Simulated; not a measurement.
# H_O in TiO2 (Pbcn), charge +1

One charge state (+1) of a hydrogen on a lattice site in TiO2 (Pbcn), run in a cell of 96 host atoms with 1 O taken out and 1 H put in.

Program: an electronic-structure code. Level of theory: plane-wave PAW DFT, r2SCAN and PBEsol; relaxation and single points of a defect supercell at fixed charge in a uniform background. Results are calculated unless marked as measured.

### Step 1. Starting point

The cell holds 96 atoms: 32 Ti, 63 O and 1 H. Its edges and angles: a = 9.092 Å, b = 11.028 Å, c = 9.789 Å, α = 90.0°, β = 90.0°, γ = 90.0°. It derives from TiO2 (space group Pbcn). Nearest the centre at fractional (0.386, 0.559, 0.540): H47 at 0.00 Å, Ti39 at 1.87 Å, Ti76 at 1.95 Å, Ti62 at 2.10 Å, O54 at 2.58 Å, O94 at 2.66 Å, O17 at 2.76 Å, O41 at 2.76 Å. The cell carries charge +1.

The host's dielectric constants go in as inputs: (8.12, 6.56, 7.66) for the electrons alone, (96.87, 32.60, 88.33) with the ions, computed on the host (DFPT, PBEsol, on the r2SCAN cell), and a cell off the functional's own equilibrium shifts the ionic part.

The cell's shortest repeat is 9.1 Å.

### Step 2. Geometry, r2SCAN

Each atom starts 0.05 Å or so off its site in a random direction. Forces are taken at one point at (¼, ¼, ¼). The cell holds 1 electron fewer than the neutral one, with a uniform background that keeps it neutral on the whole.

qp1.relax/input.yaml reads:

```yaml
crystal:
  lattice:
    - [9.09219236, 0.0, 0.0]
    - [0.0, 11.02767219, 0.0]
    - [0.0, 0.0, 9.78926936]
  atoms:
    - { symbol: Ti, position: [0.25, 0.33790918, 0.375] }
    - { symbol: Ti, position: [0.0, 0.41209082, 0.125] }
[... 3 atom lines left out ...]
    - { symbol: O, position: [0.11443544, 0.44091944, 0.45958336] }
    - { symbol: O, position: [0.38556456, 0.44091944, 0.29041664] }
[... 1 atom line left out ...]
    - { symbol: O, position: [0.36443544, 0.19091944, 0.29041664] }
[... 2 atom lines left out ...]
    - { symbol: O, position: [0.13556456, 0.19091944, 0.45958336] }
    - { symbol: Ti, position: [0.25, 0.33790918, 0.875] }
    - { symbol: Ti, position: [0.0, 0.41209082, 0.625] }
    - { symbol: Ti, position: [0.25, 0.16209082, 0.625] }
[... 1 atom line left out ...]
    - { symbol: O, position: [0.36443544, 0.30908056, 0.54041664] }
[... 1 atom line left out ...]
    - { symbol: O, position: [0.38556456, 0.44091944, 0.79041664] }
    - { symbol: O, position: [0.13556456, 0.30908056, 0.70958336] }
    - { symbol: O, position: [0.36443544, 0.19091944, 0.79041664] }
[... 3 atom lines left out ...]
    - { symbol: Ti, position: [0.25, 0.83790918, 0.375] }
[... 1 atom line left out ...]
    - { symbol: Ti, position: [0.25, 0.66209082, 0.125] }
    - { symbol: Ti, position: [0.0, 0.58790918, 0.375] }
[... 4 atom lines left out ...]
    - { symbol: O, position: [0.36443544, 0.69091944, 0.29041664] }
    - { symbol: O, position: [0.11443544, 0.55908056, 0.20958336] }
[... 1 atom line left out ...]
    - { symbol: O, position: [0.13556456, 0.69091944, 0.45958336] }
    - { symbol: Ti, position: [0.25, 0.83790918, 0.875] }
[... 1 atom line left out ...]
    - { symbol: Ti, position: [0.25, 0.66209082, 0.625] }
    - { symbol: Ti, position: [0.0, 0.58790918, 0.875] }
    - { symbol: O, position: [0.36443544, 0.80908056, 0.54041664] }
[... 2 atom lines left out ...]
    - { symbol: O, position: [0.13556456, 0.80908056, 0.70958336] }
    - { symbol: O, position: [0.36443544, 0.69091944, 0.79041664] }
    - { symbol: O, position: [0.11443544, 0.55908056, 0.70958336] }
    - { symbol: H, position: [0.38556456, 0.55908056, 0.54041664] }
[... 1 atom line left out ...]
    - { symbol: Ti, position: [0.75, 0.33790918, 0.375] }
    - { symbol: Ti, position: [0.5, 0.41209082, 0.125] }
[... 3 atom lines left out ...]
    - { symbol: O, position: [0.61443544, 0.44091944, 0.45958336] }
[... 1 atom line left out ...]
    - { symbol: O, position: [0.63556456, 0.30908056, 0.20958336] }
[... 3 atom lines left out ...]
    - { symbol: O, position: [0.63556456, 0.19091944, 0.45958336] }
[... 1 atom line left out ...]
    - { symbol: Ti, position: [0.5, 0.41209082, 0.625] }
[... 3 atom lines left out ...]
    - { symbol: O, position: [0.61443544, 0.44091944, 0.95958336] }
[... 1 atom line left out ...]
    - { symbol: O, position: [0.63556456, 0.30908056, 0.70958336] }
[... 4 atom lines left out ...]
    - { symbol: Ti, position: [0.75, 0.83790918, 0.375] }
[... 2 atom lines left out ...]
    - { symbol: Ti, position: [0.5, 0.58790918, 0.375] }
[... 1 atom line left out ...]
    - { symbol: O, position: [0.61443544, 0.94091944, 0.45958336] }
[... 3 atom lines left out ...]
    - { symbol: O, position: [0.61443544, 0.55908056, 0.20958336] }
[... 1 atom line left out ...]
    - { symbol: O, position: [0.63556456, 0.69091944, 0.45958336] }
[... 1 atom line left out ...]
    - { symbol: Ti, position: [0.5, 0.91209082, 0.625] }
    - { symbol: Ti, position: [0.75, 0.66209082, 0.625] }
    - { symbol: Ti, position: [0.5, 0.58790918, 0.875] }
[... 3 atom lines left out ...]
    - { symbol: O, position: [0.63556456, 0.80908056, 0.70958336] }
[... 1 atom line left out ...]
    - { symbol: O, position: [0.61443544, 0.55908056, 0.70958336] }
    - { symbol: O, position: [0.88556456, 0.55908056, 0.54041664] }
    - { symbol: O, position: [0.63556456, 0.69091944, 0.95958336] }
  host:
    repeats: [2, 2, 2]
    atoms:
      - { symbol: Ti, position: [0.5, 0.67581836, 0.75] }
      - { symbol: Ti, position: [0.0, 0.82418164, 0.25] }
      # ... 10 more atoms of the perfect host
total_charge: 1
basis:
  ecutwfc: 500
  xc_grid: 2
hamiltonian:
  xc: r2scan
  pseudopotentials: { kind: paw, paw: { folder: soft_1 } }
kpoints:
  mp_grid: { grid: [1, 1, 1], shift: [0.25, 0.25, 0.25] }
scf:
  occupations: { method: fixed }
  max_iter: 80
output:
  forces: true
  charged_corrections:
    epsilon: [8.12, 6.56, 7.66]
    static_epsilon: [96.87, 32.6, 88.33]
    defect_position: [0.385565, 0.559081, 0.540417]
relax:
  f_tol: 0.02
  max_steps: 80
  random_displacement: { amplitude: 0.05, seed: 6199 }
checkpoint:
  write: "../qp1.relax.run"
  compress: false
  write_wavefunctions: true
  write_every: 100000
```

On the command line:

```bash
$ dft run input.yaml --threads 4 --pin off --max-ram 15073MiB --backend cpu --events-out ev --progress --plain --runs-dir out
```

Numbers of over 12 decimals in the logs are rounded to 6 here.

The log of the run:

```text
[... repeated set-up lines and file paths are left out, and long positions are rounded to six places ...]
Engine: dft, aarch64-unknown-linux-gnu
Pseudopotentials: kind: paw
Pseudopotential: Ti, paw, valence charge 12, recommended cutoff 500 eV (meta_gga), soft_1/Ti.paw
Pseudopotential: O, paw, valence charge 6, recommended cutoff 500 eV (meta_gga), soft_1/O.paw
Pseudopotential: H, paw, valence charge 1, recommended cutoff 500 eV (meta_gga), soft_1/H.paw
Functional definition: r2SCAN
  parameter k0 = 0.174
  parameter k1 = 0.065
  parameter a1 = 4.9479
  exchange = r2scan_x(k0 = k0, k1 = k1, a1 = a1)
  correlation = r2scan_c
Crystal: 96 atoms, lattice volume = 981.528 Å³
Basis set: ecut = 500 eV, 24899 PW (Γ), exchange–correlation on 144×162×144 points (8 copies of the dense FFT grid, shifted against one another)
Bands: 477, of which v1, the nominal top of the filled ones, is band 381 counted from 1 (380 counted from 0)
Symmetry: 1 space group operations
k-points: 1
Non-local potential: Ti, projectors of the file, l = 0: 3, l = 1: 2, l = 2: 3, l = 3: 1
Non-local potential: O, projectors of the file, l = 0: 2, l = 1: 2, l = 2: 1
Non-local potential: H, projectors of the file, l = 0: 2, l = 1: 1
PAW form: soft (Blöchl's): semilocal exchange-correlation on the pseudo side does not see the compensation charge
PAW frozen core: Ti, regenerated for the run's functional (the file was generated under x = pbe(κ = 0.804, μ = 0.219515), c = pbe(β = 0.066725))
PAW frozen core: O, regenerated for the run's functional (the file was generated under x = pbe(κ = 0.804, μ = 0.219515), c = pbe(β = 0.066725))
PAW one-centre angular grid: Ti, 590 points (default); XC on 160 Gauss nodes
PAW one-centre angular grid: O, 302 points (default); XC on 160 Gauss nodes
PAW one-centre angular grid: H, 302 points (default); XC on 160 Gauss nodes
Initial density: superposition of atomic densities (chi_scale 0.1, normalization cell, long waves kept (reshape's long-wave potential 0.33 eV rms))
Initial wavefunctions: pseudopotential atomic-orbital guess
Functional: x = r2scan, c = r2scan; τ floored in thin density (d = 2e-4 eV/Å³)
SCF iter   1: F=—  HF=-116133.512978 eV  |F-HF|=—  |Δ(HF+E_count)|=         —  Δρ=7.98e-2  dr2=6.20e1  dr2_τ=1.05e1  ethr=3.10e-3  ⟨swp⟩=4.0  Hψ=1289  notcnv=0  defer=93
preconditioner: auto → Resta (q_TF=auto, 2.616 Å⁻¹)  ε∞=7.2  [insulator: Δε(μ)=2.301 eV  Ē_g=10.720 eV  n_scr=282 (ndim 8)  ℏωp=26.7 eV  f_vac=0.000  ε∞_Penn≈7.2]
SCF iter   2: F=—  HF=-116134.341381 eV  |F-HF|=—  |Δ(HF+E_count)|=   8.28e-1  Δρ=4.21e-2  dr2=1.16e1  dr2_τ=2.49e0  ethr=3.10e-3  ⟨swp⟩=2.0  Hψ=766  notcnv=0  defer=91
SCF iter   3: F=—  HF=-116135.582857 eV  |F-HF|=—  |Δ(HF+E_count)|=    1.24e0  Δρ=2.36e-2  dr2=4.96e0  dr2_τ=2.62e-1  ethr=1.52e-3  ⟨swp⟩=3.0  Hψ=582  notcnv=0  defer=93
SCF iter   4: F=—  HF=-116136.007275 eV  |F-HF|=—  |Δ(HF+E_count)|=   4.24e-1  Δρ=7.01e-3  dr2=4.56e-1  dr2_τ=4.38e-2  ethr=6.51e-4  ⟨swp⟩=3.0  Hψ=767  notcnv=0  defer=91
SCF iter   5: F=—  HF=-116135.998330 eV  |F-HF|=—  |Δ(HF+E_count)|=   8.94e-3  Δρ=3.05e-3  dr2=9.31e-2  dr2_τ=8.33e-3  ethr=5.98e-5  ⟨swp⟩=3.0  Hψ=602  notcnv=0  defer=94
SCF iter   6: F=—  HF=-116135.999694 eV  |F-HF|=—  |Δ(HF+E_count)|=   1.36e-3  Δρ=1.10e-3  dr2=1.23e-2  dr2_τ=1.14e-3  ethr=1.22e-5  ⟨swp⟩=3.0  Hψ=598  notcnv=0  defer=94
SCF iter   7: F=—  HF=-116136.000900 eV  |F-HF|=—  |Δ(HF+E_count)|=   1.21e-3  Δρ=5.85e-4  dr2=3.04e-3  dr2_τ=3.62e-4  ethr=1.62e-6  ⟨swp⟩=2.0  Hψ=641  notcnv=0  defer=94
SCF iter   8: F=—  HF=-116136.002366 eV  |F-HF|=—  |Δ(HF+E_count)|=   1.47e-3  Δρ=1.77e-4  dr2=2.59e-4  dr2_τ=2.82e-5  ethr=3.99e-7  ⟨swp⟩=2.0  Hψ=729  notcnv=0  defer=94
SCF iter   9: F=—  HF=-116136.002420 eV  |F-HF|=—  |Δ(HF+E_count)|=   5.45e-5  Δρ=8.03e-5  dr2=5.76e-5  dr2_τ=6.37e-6  ethr=3.40e-8  ⟨swp⟩=2.0  Hψ=639  notcnv=0  defer=94
SCF iter  10: F=-116136.002418 eV  HF=-116136.002420 eV  |F-HF|=2.35e-6  |Δ(HF+E_count)|=   1.46e-7  Δρ=3.13e-5  dr2=8.18e-6  dr2_τ=9.10e-7  ethr=1.31e-9  ⟨swp⟩=2.0  Hψ=1498  notcnv=0
SCF 1 converged in 10 iterations: F = -116136.002418 eV  dr2 = 8.18e-6
  greatest PAW one-centre occupation: 1.000 electrons in one spin orbital (limit 2), on the Ti atom at site 51 (counted from 0), in its partial waves of l = 1
relax step   1: F+E_penalty+E_count = -116136.00241788 eV  Δ(F+E_penalty+E_count) = +0.000e0 eV  max|allowed force component| = 2.483e0 eV/Å  Δτ_max = 0.0000 Å  (10 SCF iters, dr2 threshold 1.00e-5 eV, accepted)
[... the SCF cycles and remarks between the steps are left out from here to the last step ...]
relax step   2: F+E_penalty+E_count = -116138.02627799 eV  Δ(F+E_penalty+E_count) = -2.024e0 eV  max|allowed force component| = 7.796e-1 eV/Å  Δτ_max = 0.1107 Å  (7 SCF iters, dr2 threshold 1.00e-4 eV, accepted)
relax step   3: F+E_penalty+E_count = -116138.39678454 eV  Δ(F+E_penalty+E_count) = -3.705e-1 eV  max|allowed force component| = 3.514e-1 eV/Å  Δτ_max = 0.0643 Å  (7 SCF iters, dr2 threshold 3.80e-5 eV, accepted)
relax step   4: F+E_penalty+E_count = -116138.55894014 eV  Δ(F+E_penalty+E_count) = -1.622e-1 eV  max|allowed force component| = 2.469e-1 eV/Å  Δτ_max = 0.0706 Å  (7 SCF iters, dr2 threshold 1.22e-5 eV, accepted)
relax step   5: F+E_penalty+E_count = -116138.56957466 eV  Δ(F+E_penalty+E_count) = -1.063e-2 eV  max|allowed force component| = 1.570e-1 eV/Å  Δτ_max = 0.0295 Å  (5 SCF iters, dr2 threshold 1.24e-5 eV, accepted)
relax step   6: F+E_penalty+E_count = -116138.58851655 eV  Δ(F+E_penalty+E_count) = -1.894e-2 eV  max|allowed force component| = 6.622e-2 eV/Å  Δτ_max = 0.0523 Å  (7 SCF iters, dr2 threshold 9.96e-6 eV, accepted)
relax step   7: F+E_penalty+E_count = -116138.59116835 eV  Δ(F+E_penalty+E_count) = -2.652e-3 eV  max|allowed force component| = 3.698e-2 eV/Å  Δτ_max = 0.0337 Å  (7 SCF iters, dr2 threshold 7.80e-7 eV, accepted)
relax step   8: F+E_penalty+E_count = -116138.59157863 eV  Δ(F+E_penalty+E_count) = -4.103e-4 eV  max|allowed force component| = 2.884e-2 eV/Å  Δτ_max = 0.0133 Å  (7 SCF iters, accepted)
SCF iter   1: F=—  HF=-116138.588873 eV  |F-HF|=—  |Δ(HF+E_count)|=         —  Δρ=2.71e-4  dr2=9.13e-4  dr2_τ=4.02e-3  ethr=8.71e-7  ⟨swp⟩=5.0  Hψ=893  notcnv=0  defer=94
SCF iter   2: F=—  HF=-116138.590227 eV  |F-HF|=—  |Δ(HF+E_count)|=   1.35e-3  Δρ=1.47e-4  dr2=1.85e-4  dr2_τ=1.18e-5  ethr=1.20e-7  ⟨swp⟩=2.0  Hψ=889  notcnv=0  defer=90
SCF iter   3: F=—  HF=-116138.590216 eV  |F-HF|=—  |Δ(HF+E_count)|=   1.12e-5  Δρ=7.12e-5  dr2=5.51e-5  dr2_τ=4.44e-6  ethr=2.43e-8  ⟨swp⟩=2.0  Hψ=587  notcnv=0  defer=80
SCF iter   4: F=—  HF=-116138.591988 eV  |F-HF|=—  |Δ(HF+E_count)|=   1.77e-3  Δρ=2.24e-5  dr2=5.97e-6  dr2_τ=6.74e-7  ethr=7.23e-9  ⟨swp⟩=2.0  Hψ=587  notcnv=0  defer=80
SCF iter   5: F=—  HF=-116138.591988 eV  |F-HF|=—  |Δ(HF+E_count)|=   3.70e-7  Δρ=9.93e-6  dr2=7.97e-7  dr2_τ=5.82e-8  ethr=7.84e-10  ⟨swp⟩=2.0  Hψ=636  notcnv=0  defer=80
SCF iter   6: F=—  HF=-116138.591988 eV  |F-HF|=—  |Δ(HF+E_count)|=   1.91e-7  Δρ=5.09e-6  dr2=2.48e-7  dr2_τ=2.42e-8  ethr=1.05e-10  ⟨swp⟩=2.0  Hψ=748  notcnv=0  defer=80
SCF iter   7: F=-116138.591988 eV  HF=-116138.591988 eV  |F-HF|=1.72e-9  |Δ(HF+E_count)|=   2.73e-8  Δρ=1.65e-6  dr2=2.13e-8  dr2_τ=1.89e-9  ethr=1.31e-11  ⟨swp⟩=4.0  Hψ=1422  notcnv=0
SCF 9 converged in 7 iterations: F = -116138.591988 eV  dr2 = 2.13e-8
relax step   9: F+E_penalty+E_count = -116138.59198780 eV  Δ(F+E_penalty+E_count) = -4.092e-4 eV  max|allowed force component| = 8.380e-3 eV/Å  Δτ_max = 0.0068 Å  (7 SCF iters, accepted)
NSCF: frozen V_eff on 1 k-points
the band table was solved once a step of the walk had ended and its energy, with any forces and stress, was formed, with the checks that follow a solve (1755 applications of the Hamiltonian). They found nothing against the state; [...]
iter 1 solved again at ethr=2.77e-12 eV; its pass at ethr=3.10e-3 eV (dr2=2.11e-8 eV) is discarded
SCF iter   1: F=—  HF=-116138.591988 eV  |F-HF|=—  |Δ(HF+E_count)|=         —  Δρ=1.65e-6  dr2=2.13e-8  dr2_τ=1.89e-9  ethr=2.77e-12  ⟨swp⟩=2.0  Hψ=1665  notcnv=0
SCF iter   2: F=-116138.591988 eV  HF=-116138.591988 eV  |F-HF|=1.27e-9  |Δ(HF+E_count)|=   2.79e-9  Δρ=9.18e-7  dr2=7.50e-9  dr2_τ=6.21e-10  ethr=2.77e-12  ⟨swp⟩=3.0  Hψ=1052  notcnv=0
SCF 10 converged in 2 iterations: F = -116138.591988 eV  dr2 = 7.50e-9
NSCF: frozen V_eff on 1 k-points
the band table was solved once a step of the walk had ended and its energy, with any forces and stress, was formed, with the checks that follow a solve (1314 applications of the Hamiltonian). They found nothing against the state; [...]
SCF converged after 2 iterations
Free energy (F): -116138.591988 eV
Harris-Foulkes:  -116138.591988 eV  (|F-HF|=1.27e-9)
Internal energy: -116138.591988 eV  (E = F + TS)
E sigma→0 (E₀):  -116138.591988 eV
Fermi energy:    8.414954 eV
--- Per-component energies (eV) ---
  E_band       = -6907.853425
  E_kinetic    = 19621.949165
  E_local      = -49662.948160  (includes V_loc(G=0)·N_el)
  E_nonlocal   = 5033.943500
  E_hartree    = 18712.899311
  E_xc         = -8117.141315
  E_vxc        = -11662.524688  (∫ρ·V_xc dr)
  E_paw        = -43901.636129  (= ΣΔE_a)
  E_vpaw       = -8409.902366  (= ΣTr[D̂ρ^β])
  E_aug_tail   = 0.016267  (compensation charges beyond the density's cutoff)
  E_vtau       = 745.815386  (kinetic-family band-sum trace: ∫τ·v_τ [+ j·A + Jᵃ·Aᵃ] dr)
  E_ewald      = -57815.551731
  E_core_change = -10.122895  (= ΣΔE_core)
  E_smearing   = -0.000000  (= −TS)
  E_closure    = 0.000000  (closes the sum)
  E_deformation_potential = 19.075989  (in the stress; not in F)
  Σ components = -116138.591988   (vs F -116138.591988, Δ=0.00e0)
--- Forces (eV/Å), atoms counted from 1 ---
  atom   1  Ti     0.00160344    -0.00008041    -0.00556774
  atom   2  Ti    -0.00490777    -0.00534564    -0.00077936
  [... 4 atoms left out ...]
  atom   7  O     -0.00315185    -0.00044135     0.00837028
  [... 9 atoms left out ...]
  atom  17  O      0.00071078    -0.00184596     0.00019280
  [... 1 atom left out ...]
  atom  19  O      0.00104964     0.00157999     0.00026337
  [... 19 atoms left out ...]
  atom  39  Ti     0.00424538    -0.00151902    -0.00012526
  [... 1 atom left out ...]
  atom  41  O     -0.00234422    -0.00223764     0.00129063
  [... 5 atoms left out ...]
  atom  47  H     -0.00020306     0.00120079    -0.00088055
  [... 6 atoms left out ...]
  atom  54  O     -0.00455953     0.00343707     0.00403375
  [... 7 atoms left out ...]
  atom  62  Ti     0.00253777    -0.00191975     0.00115057
  [... 13 atoms left out ...]
  atom  76  Ti    -0.00341367    -0.00601736     0.00246934
  [... 17 atoms left out ...]
  atom  94  O      0.00072120    -0.00056495    -0.00041319
  [... 2 atoms left out ...]
  max |Σ_I F_I| component: 2.42e-3 eV/Å
--- Charged-cell corrections in eV (Makov–Payne, q = +1.000 e, ε = [96.870, 32.600, 88.330]) ---
  F (periodic)     = -116138.591988  (uncorrected; the corrections below are reported, never added to it)
  E_corr1          = +0.025420  (monopole, q²α_M/2ε̄L, of the cell on which ε is isotropic)
  F Makov-Payne    = -116138.566568  (F + E_corr1; no measured alignment; for a localised charge, not one spread in a band: unchecked)
  no potential alignment in this run, which stands beside a crystal: run the host's input off dft write-host-input, and read the two finished runs by dft place-levels (neither reads a slab, a wire or a sheet, whose cell leaves a vacuum)
--- Band table (eV) ---
  k-point 0: bands = ["-50.1490", "-50.1341", "-50.1058", "-50.1019", [... 469 left out ...] "13.4413", "13.5000", "13.5746", "13.5951"]
--- Relaxed structure (9 steps of the walk, 9 accepted, 0 SCFs on fresh bases) ---
  F+E_penalty+E_count = -116138.59198780 eV   max|allowed force component| = 8.380e-3 eV/Å
  atoms:
    - { symbol: Ti, position: [0.251996, 0.338541, 0.376180] }
    - { symbol: Ti, position: [0.002258, 0.411235, 0.126408] }
    [... 4 atoms left out ...]
    - { symbol: O, position: [0.386122, 0.442370, 0.290930] }
    [... 9 atoms left out ...]
    - { symbol: O, position: [0.364301, 0.311641, 0.540490] }
    [... 1 atom left out ...]
    - { symbol: O, position: [0.384050, 0.442057, 0.787341] }
    [... 19 atoms left out ...]
    - { symbol: Ti, position: [0.235177, 0.675889, 0.631592] }
    [... 1 atom left out ...]
    - { symbol: O, position: [0.364962, 0.806772, 0.540148] }
    [... 5 atoms left out ...]
    - { symbol: H, position: [0.387247, 0.560374, 0.539036] }
    [... 6 atoms left out ...]
    - { symbol: O, position: [0.610773, 0.442770, 0.460190] }
    [... 7 atoms left out ...]
    - { symbol: Ti, position: [0.505095, 0.408779, 0.628645] }
    [... 13 atoms left out ...]
    - { symbol: Ti, position: [0.507797, 0.587076, 0.365470] }
    [... 17 atoms left out ...]
    - { symbol: O, position: [0.610437, 0.558123, 0.706341] }
    [... 2 atoms left out ...]
```

The job ended after 6.6 min (4 threads of Arm Neoverse V2, shared host; peak memory 3.7 GiB; 25 min of CPU time).

Relaxation path:

```tsv
step	energy less that of the first step (eV)	largest force component (eV/Å)
1	0.0000	2.4834
2	-2.0239	0.7796
3	-2.3944	0.3514
4	-2.5565	0.2469
5	-2.5672	0.1570
6	-2.5861	0.0662
7	-2.5887	0.0370
8	-2.5892	0.0288
9	-2.5896	0.0084
```

The atoms that moved most (Å, from the sites as typed, ahead of the random displacement, the mean shift of all atoms taken out):

```tsv
atom	dx	dy	dz	length
Ti39	-0.135	0.154	0.066	0.215
Ti76	0.071	-0.008	-0.092	0.116
Ti38	-0.046	0.047	-0.029	0.072
Ti62	0.046	-0.035	0.037	0.069
Ti37	0.031	0.014	0.054	0.064
Ti75	0.039	0.034	-0.037	0.063
O94	-0.036	-0.009	-0.030	0.048
Ti61	0.028	-0.005	0.031	0.042
```

The largest force component ends at 0.0084 eV/Å, within the tolerance of 0.02 eV/Å. The energy fell by 2.59 eV, counted from the randomly displaced start.

Neighbours of H47 at the end:

```tsv
atom	distance (Å)
Ti76	2.043
Ti39	2.087
Ti62	2.171
O54	2.531
O94	2.608
O41	2.725
O17	2.751
O7	2.755
O19	2.759
O84	2.768
O36	2.784
```

(Part 1 of 2 ends here.)

[Logs are printed without paths, hosts, clocks, repeated set-up lines and the standing remarks that a program may print on its own settings, such as how far it seeks lower states.]

[Hosts, paths, dates, database ids (printed as entryN), source tags and the programs' standing remarks are cut or masked in the printed files.]

[A defect's name tells the site on which it was built; relaxed atoms can leave that site.]

[For some hosts the program warned that the k-mesh of the response run may be too coarse for force constants and the static dielectric constant; such warnings are not shown here.]
